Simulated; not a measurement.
**Charge state −3 of V_Ga in GaN (P6_3mc)**

One charge state (−3) of a vacancy in GaN (P6_3mc), run in a cell of 72 host atoms with 1 Ga taken out.

Program: an electronic-structure code. Level of theory: plane-wave PAW DFT, r2SCAN and PBEsol; relaxation and single points of a defect supercell at fixed charge in a uniform background. Results are calculated unless marked as measured.

Most raw output is cut from this account.

## 1. Starting point

The cell holds 71 atoms: 35 Ga and 36 N. Its edges and angles: a = 9.550 Å, b = 9.550 Å, c = 10.368 Å, α = 90.0°, β = 90.0°, γ = 120.0°. It derives from GaN (space group P6_3mc). Nearest the centre at fractional (0.444, 0.556, 0.500): N11 at 1.95 Å, N42 at 1.95 Å, N34 at 1.95 Å, N39 at 1.95 Å, Ga44 at 3.18 Å, Ga13 at 3.18 Å, Ga36 at 3.18 Å, Ga9 at 3.18 Å. The cell carries charge −3.

Structure file:

```xyz
71
Lattice="9.5498 0.0000 0.0000 -4.7749 8.2704 0.0000 0.0000 0.0000 10.3677" Properties=species:S:1:pos:R:3 pbc="T T T"
Ga    1.5916    0.9189    2.5873
Ga    0.0000    1.8379    5.1792
N     1.5916    0.9189    4.5405
N     0.0000    1.8379    1.9486
Ga    1.5916    0.9189    7.7711
Ga    0.0000    1.8379   10.3630
N     1.5916    0.9189    9.7243
N     0.0000    1.8379    7.1324
Ga    0.0000    3.6757    2.5873
Ga   -1.5916    4.5947    5.1792
N     0.0000    3.6757    4.5405
N    -1.5916    4.5947    1.9486
Ga    0.0000    3.6757    7.7711
Ga   -1.5916    4.5947   10.3630
N     0.0000    3.6757    9.7243
N    -1.5916    4.5947    7.1324
Ga   -1.5916    6.4325    2.5873
Ga   -3.1833    7.3515    5.1792
N    -1.5916    6.4325    4.5405
N    -3.1833    7.3515    1.9486
Ga   -1.5916    6.4325    7.7711
Ga   -3.1833    7.3515   10.3630
N    -1.5916    6.4325    9.7243
N    -3.1833    7.3515    7.1324
Ga    4.7749    0.9189    2.5873
Ga    3.1833    1.8379    5.1792
N     4.7749    0.9189    4.5405
N     3.1833    1.8379    1.9486
Ga    4.7749    0.9189    7.7711
Ga    3.1833    1.8379   10.3630
N     4.7749    0.9189    9.7243
N     3.1833    1.8379    7.1324
Ga    3.1833    3.6757    2.5873
N     3.1833    3.6757    4.5405
N     1.5916    4.5947    1.9486
Ga    3.1833    3.6757    7.7711
Ga    1.5916    4.5947   10.3630
N     3.1833    3.6757    9.7243
N     1.5916    4.5947    7.1324
Ga    1.5916    6.4325    2.5873
Ga    0.0000    7.3515    5.1792
N     1.5916    6.4325    4.5405
N     0.0000    7.3515    1.9486
Ga    1.5916    6.4325    7.7711
Ga    0.0000    7.3515   10.3630
N     1.5916    6.4325    9.7243
N     0.0000    7.3515    7.1324
Ga    7.9582    0.9189    2.5873
Ga    6.3665    1.8379    5.1792
N     7.9582    0.9189    4.5405
N     6.3665    1.8379    1.9486
Ga    7.9582    0.9189    7.7711
Ga    6.3665    1.8379   10.3630
N     7.9582    0.9189    9.7243
N     6.3665    1.8379    7.1324
Ga    6.3665    3.6757    2.5873
Ga    4.7749    4.5947    5.1792
N     6.3665    3.6757    4.5405
N     4.7749    4.5947    1.9486
Ga    6.3665    3.6757    7.7711
Ga    4.7749    4.5947   10.3630
N     6.3665    3.6757    9.7243
N     4.7749    4.5947    7.1324
Ga    4.7749    6.4325    2.5873
Ga    3.1833    7.3515    5.1792
N     4.7749    6.4325    4.5405
N     3.1833    7.3515    1.9486
Ga    4.7749    6.4325    7.7711
Ga    3.1833    7.3515   10.3630
N     4.7749    6.4325    9.7243
N     3.1833    7.3515    7.1324
```

The host's dielectric constants go in as inputs: (5.83, 5.83, 6.02) for the electrons alone, (10.10, 10.10, 11.19) with the ions, computed on the host (DFPT, PBEsol, on the r2SCAN cell), and a cell off the functional's own equilibrium shifts the ionic part.

The cell's shortest repeat is 9.5 Å.

## 2. Geometry, r2SCAN

Random displacements of about 0.05 Å break the site symmetry at the start, so that the relaxation can reach a distorted minimum if there is one. Forces are taken at one point at (¼, ¼, ¼). The cell holds 3 electrons more than the neutral one, with a uniform background that keeps it neutral on the whole.

Input file qm3.relax/input.yaml:

```yaml
crystal:
  lattice:
    - [3.18327254, 0.0, 0.0]
    - [-1.59163627, 2.75679489, 0.0]
    - [0.0, 0.0, 5.18383161]
  atoms:
    - { symbol: Ga, position: [0.66666667, 0.33333333, 0.49910624] }
    - { symbol: Ga, position: [0.33333333, 0.66666667, 0.99910624] }
    - { symbol: "N", position: [0.66666667, 0.33333333, 0.87589376] }
    - { symbol: "N", position: [0.33333333, 0.66666667, 0.37589376] }
  supercell: [3, 3, 2]
  defects: [{ vacancy: 33 }]
total_charge: -3
basis:
  ecutwfc: 500
  xc_grid: 2
hamiltonian:
  xc: r2scan
  pseudopotentials: { kind: paw, paw: { folder: soft_1 } }
kpoints:
  mp_grid: { grid: [1, 1, 1], shift: [0.25, 0.25, 0.25] }
scf:
  occupations: { method: fixed }
  max_iter: 100
output:
  forces: true
  charged_corrections: { epsilon: [5.83, 5.83, 6.02], static_epsilon: [10.1, 10.1, 11.19] }
relax:
  f_tol: 0.02
  max_steps: 80
  random_displacement: { amplitude: 0.05, seed: 3550 }
checkpoint:
  write: "../qm3.relax.run"
  compress: false
  write_wavefunctions: true
  write_every: 100000
```

Run with:

```sh
$ dft run input.yaml --threads 8 --pin off --max-ram 15073MiB --backend cpu --events-out ev --progress --plain --runs-dir out
```

Wall time 90 s (8 threads of Arm Neoverse V2, shared host); peak memory 2.8 GiB; 11 min of CPU time.

The steps of the relaxation:

```
step  energy less that of the first step (eV)  largest force component (eV/Å)
   1                                   0.0000                          2.9990
   2                                  -3.0728                          1.2638
   3                                  -3.7037                          0.4714
   4                                  -3.8389                          0.4915
   5                                  -3.8765                          0.0158
   6                                  -3.8765                          0.0165
```

The atoms that moved most (Å, from the sites as typed, ahead of the random displacement, the mean shift of all atoms taken out):

```
atom      dx      dy      dz  length
 N39   0.003  -0.003   0.172   0.172
 N42  -0.004   0.128  -0.052   0.138
 N11  -0.112  -0.058  -0.052   0.137
 N34   0.101  -0.058  -0.050   0.127
 Ga2   0.011   0.062  -0.017   0.065
Ga57  -0.058  -0.019  -0.018   0.063
Ga65  -0.047  -0.039  -0.018   0.063
Ga26  -0.011   0.059  -0.018   0.063
```

The largest force component ends at 0.0165 eV/Å, within the tolerance of 0.02 eV/Å. The energy fell by 3.88 eV, counted from the randomly displaced start.

Neighbours of the ideal centre at the end:

```
atom  distance (Å)
 N11         2.076
 N34         2.079
 N42         2.082
 N39         2.125
 Ga9         3.112
Ga40         3.115
Ga13         3.118
Ga44         3.120
 Ga2         3.122
Ga10         3.123
Ga41         3.125
Ga33         3.126
Ga36         3.127
Ga65         3.129
Ga26         3.132
Ga57         3.134
```

## 3. Single point

Defect states can disperse in a cell of this size, so the energy is taken again at a 2×2×2 shifted mesh, on the relaxed structure. This run also reports how far each state near the gap is spread.

The sampling is now a 2×2×2 shifted mesh.

Input file qm3.point/input.yaml:

```yaml
crystal:
  checkpoint: "../qm3.relax.run"
  host: checkpoint
total_charge: -3
basis:
  ecutwfc: 500
  xc_grid: 2
hamiltonian:
  xc: r2scan
  pseudopotentials: { kind: paw, paw: { folder: soft_1 } }
kpoints:
  mp_grid: { grid: [2, 2, 2], shift: [0.5, 0.5, 0.5] }
scf:
  occupations: { method: fermi_dirac, width: 0.01 }
  max_iter: 100
output:
  forces: true
  eigenvalues: true
  charged_corrections:
    epsilon: [5.83, 5.83, 6.02]
    static_epsilon: [10.1, 10.1, 11.19]
    defect_position: [0.444444, 0.555556, 0.499553]
  eigenstates: { localisation: true }
  populations: true
checkpoint:
  read: "../qm3.relax.run"
  write: "../qm3.point.run"
  compress: false
  write_wavefunctions: false
  write_every: 100000
```

Run time: 88 s. Hardware: 8 threads; peak memory 7.2 GiB; 11 min of CPU time.

Under r2SCAN at a 2×2×2 shifted mesh the largest force component on this structure is 0.09 eV/Å.

From eigenstates.tsv, first k-point; energies on the run's zero. The participation number counts the atoms that a state is spread over, of 71; bands count from 0.

```
spin  band  energy (eV)  occupation  participation  largest share on  share
both   313        8.724        2.00           39.2               N11   0.07
both   314        8.815        2.00           34.2               N42   0.07
both   315        9.133        2.00            9.8               N34   0.18
both   316        9.625        2.00            7.1               N11   0.25
both   317        9.928        2.00            5.8               N39   0.34
both   318       10.159        2.00            5.2               N34   0.36
both   319       13.005        0.00           65.9               N54   0.02
both   320       13.731        0.00           57.4               N62   0.03
both   321       13.877        0.00           58.6               N35   0.03
both   322       14.033        0.00           62.0              Ga48   0.03
both   323       14.062        0.00           60.9              Ga22   0.03
```

Under r2SCAN at the first k-point of a 2×2×2 shifted mesh, the highest filled state is spread over 5 of 71 atoms, and the lowest empty one, 2.85 eV above it, is spread over 66 of 71 atoms.

Valence electrons by atom (Löwdin), nearest atoms first, with the excess over far atoms of the same element, which can also hold differences between inequivalent host sites (the log counts sites from 0):

```
atom  distance from the centre (Å)  electrons  excess
 N11                          2.08      5.870   0.027
 N34                          2.08      5.869   0.025
 N42                          2.08      5.871   0.027
 N39                          2.13      5.870   0.026
 Ga9                          3.11     12.182   0.002
Ga40                          3.12     12.182   0.002
Ga13                          3.12     12.177  -0.004
Ga44                          3.12     12.177  -0.004
```

## 4. Single point, PBEsol

PBEsol on the same structure is run to see how far the result rests on the functional, though not on the errors that semilocal functionals share.

Input file qm3.pbesol/input.yaml:

```yaml
crystal:
  checkpoint: "../qm3.relax.run"
  host: checkpoint
total_charge: -3
basis:
  ecutwfc: 420
  xc_grid: 2
hamiltonian:
  xc: pbesol
  pseudopotentials: { kind: paw, paw: { folder: soft_1 }, xc_functional: pbe }
kpoints:
  mp_grid: { grid: [2, 2, 2], shift: [0.5, 0.5, 0.5] }
scf:
  occupations: { method: fermi_dirac, width: 0.01 }
  max_iter: 100
output:
  forces: true
  eigenvalues: true
  charged_corrections:
    epsilon: [5.83, 5.83, 6.02]
    static_epsilon: [10.1, 10.1, 11.19]
    defect_position: [0.444444, 0.555556, 0.499553]
checkpoint:
  write: "../qm3.pbesol.run"
  compress: false
  write_wavefunctions: false
  write_every: 100000
```

Run time: 63 s. Hardware: 8 threads; peak memory 5.5 GiB.

Under PBEsol at a 2×2×2 shifted mesh the largest force component on this structure is 0.06 eV/Å. Filled and empty levels lie 1.74 eV apart.

From the caveats of place-levels on the r2SCAN run of this state at a 2×2×2 shifted mesh, each cut to its opening words:

- charge −3: it parts from the run at its places by a charge that spreads by about 1.8 Å along one vector (1.4 Å or more is wide), by its potential at epsilon [5.83, 5.83, [...]
- charge −3: its alignment with the host at atomic sites is doubtful: the mean over the far sites moves by +0.1211 eV from their farther parts to their nearer, more than [...]

## 5. Results

```yaml
charge: −3
total_moment: none, the run has no spin polarisation
energy_gained_in_the_first_finished_relaxation_of_this_state_as_set_up: 3.88 eV, from the randomly displaced start
largest_displacement_from_the_ideal_sites_r2scan: 0.17 Å
atoms_nearest_to_the_centre_r2scan: N 2.08, N 2.08, N 2.08, N 2.13, Ga 3.11, Ga 3.12, Ga 3.12, Ga 3.12, Ga 3.12, Ga 3.12, Ga 3.12, Ga 3.13, Ga 3.13, Ga 3.13 Å
highest_filled_state_at_the_first_k_point: spread over 5 of 71 atoms
lowest_empty_state_at_the_first_k_point: 2.85 eV above it, spread over 66 of 71 atoms
```

At charge −3 the cell relaxes by 3.88 eV from its start (a figure that depends in part on that start) in its first finished relaxation; after the last one (r2SCAN) atoms stand up to 0.17 Å from the ideal sites; at the first k-point the highest filled state is spread over 5 of 71 atoms and the lowest empty one lies 2.85 eV above it. place-levels (r2SCAN) holds charge −3 at 0 μB, and puts (−2/−3) at 1.96 eV above the valence top, with a gap of 2.35 eV. The energy fell by 3.877 eV from the randomly displaced start; against the sites as typed, N39 ends farthest off, by 0.17 Å, once the mean shift is taken out. Against a neutral run at the same places, place-levels reads the difference in charge as wide (1.77 Å where it is widest against the cell, wide from 1.43 Å); the carrier so read can be that of either run. What this leaves open: r2SCAN makes the gap too small and tends to spread out bound carriers.

[Logs are printed without paths, hosts, clocks, repeated set-up lines and the standing remarks that a program may print on its own settings, such as how far it seeks lower states.]

[Hosts, paths, dates, database ids (printed as entryN), source tags and the programs' standing remarks are cut or masked in the printed files.]

[A defect's name tells the site on which it was built; relaxed atoms can leave that site.]

[For some hosts the program warned that the k-mesh of the response run may be too coarse for force constants and the static dielectric constant; such warnings are not shown here.]
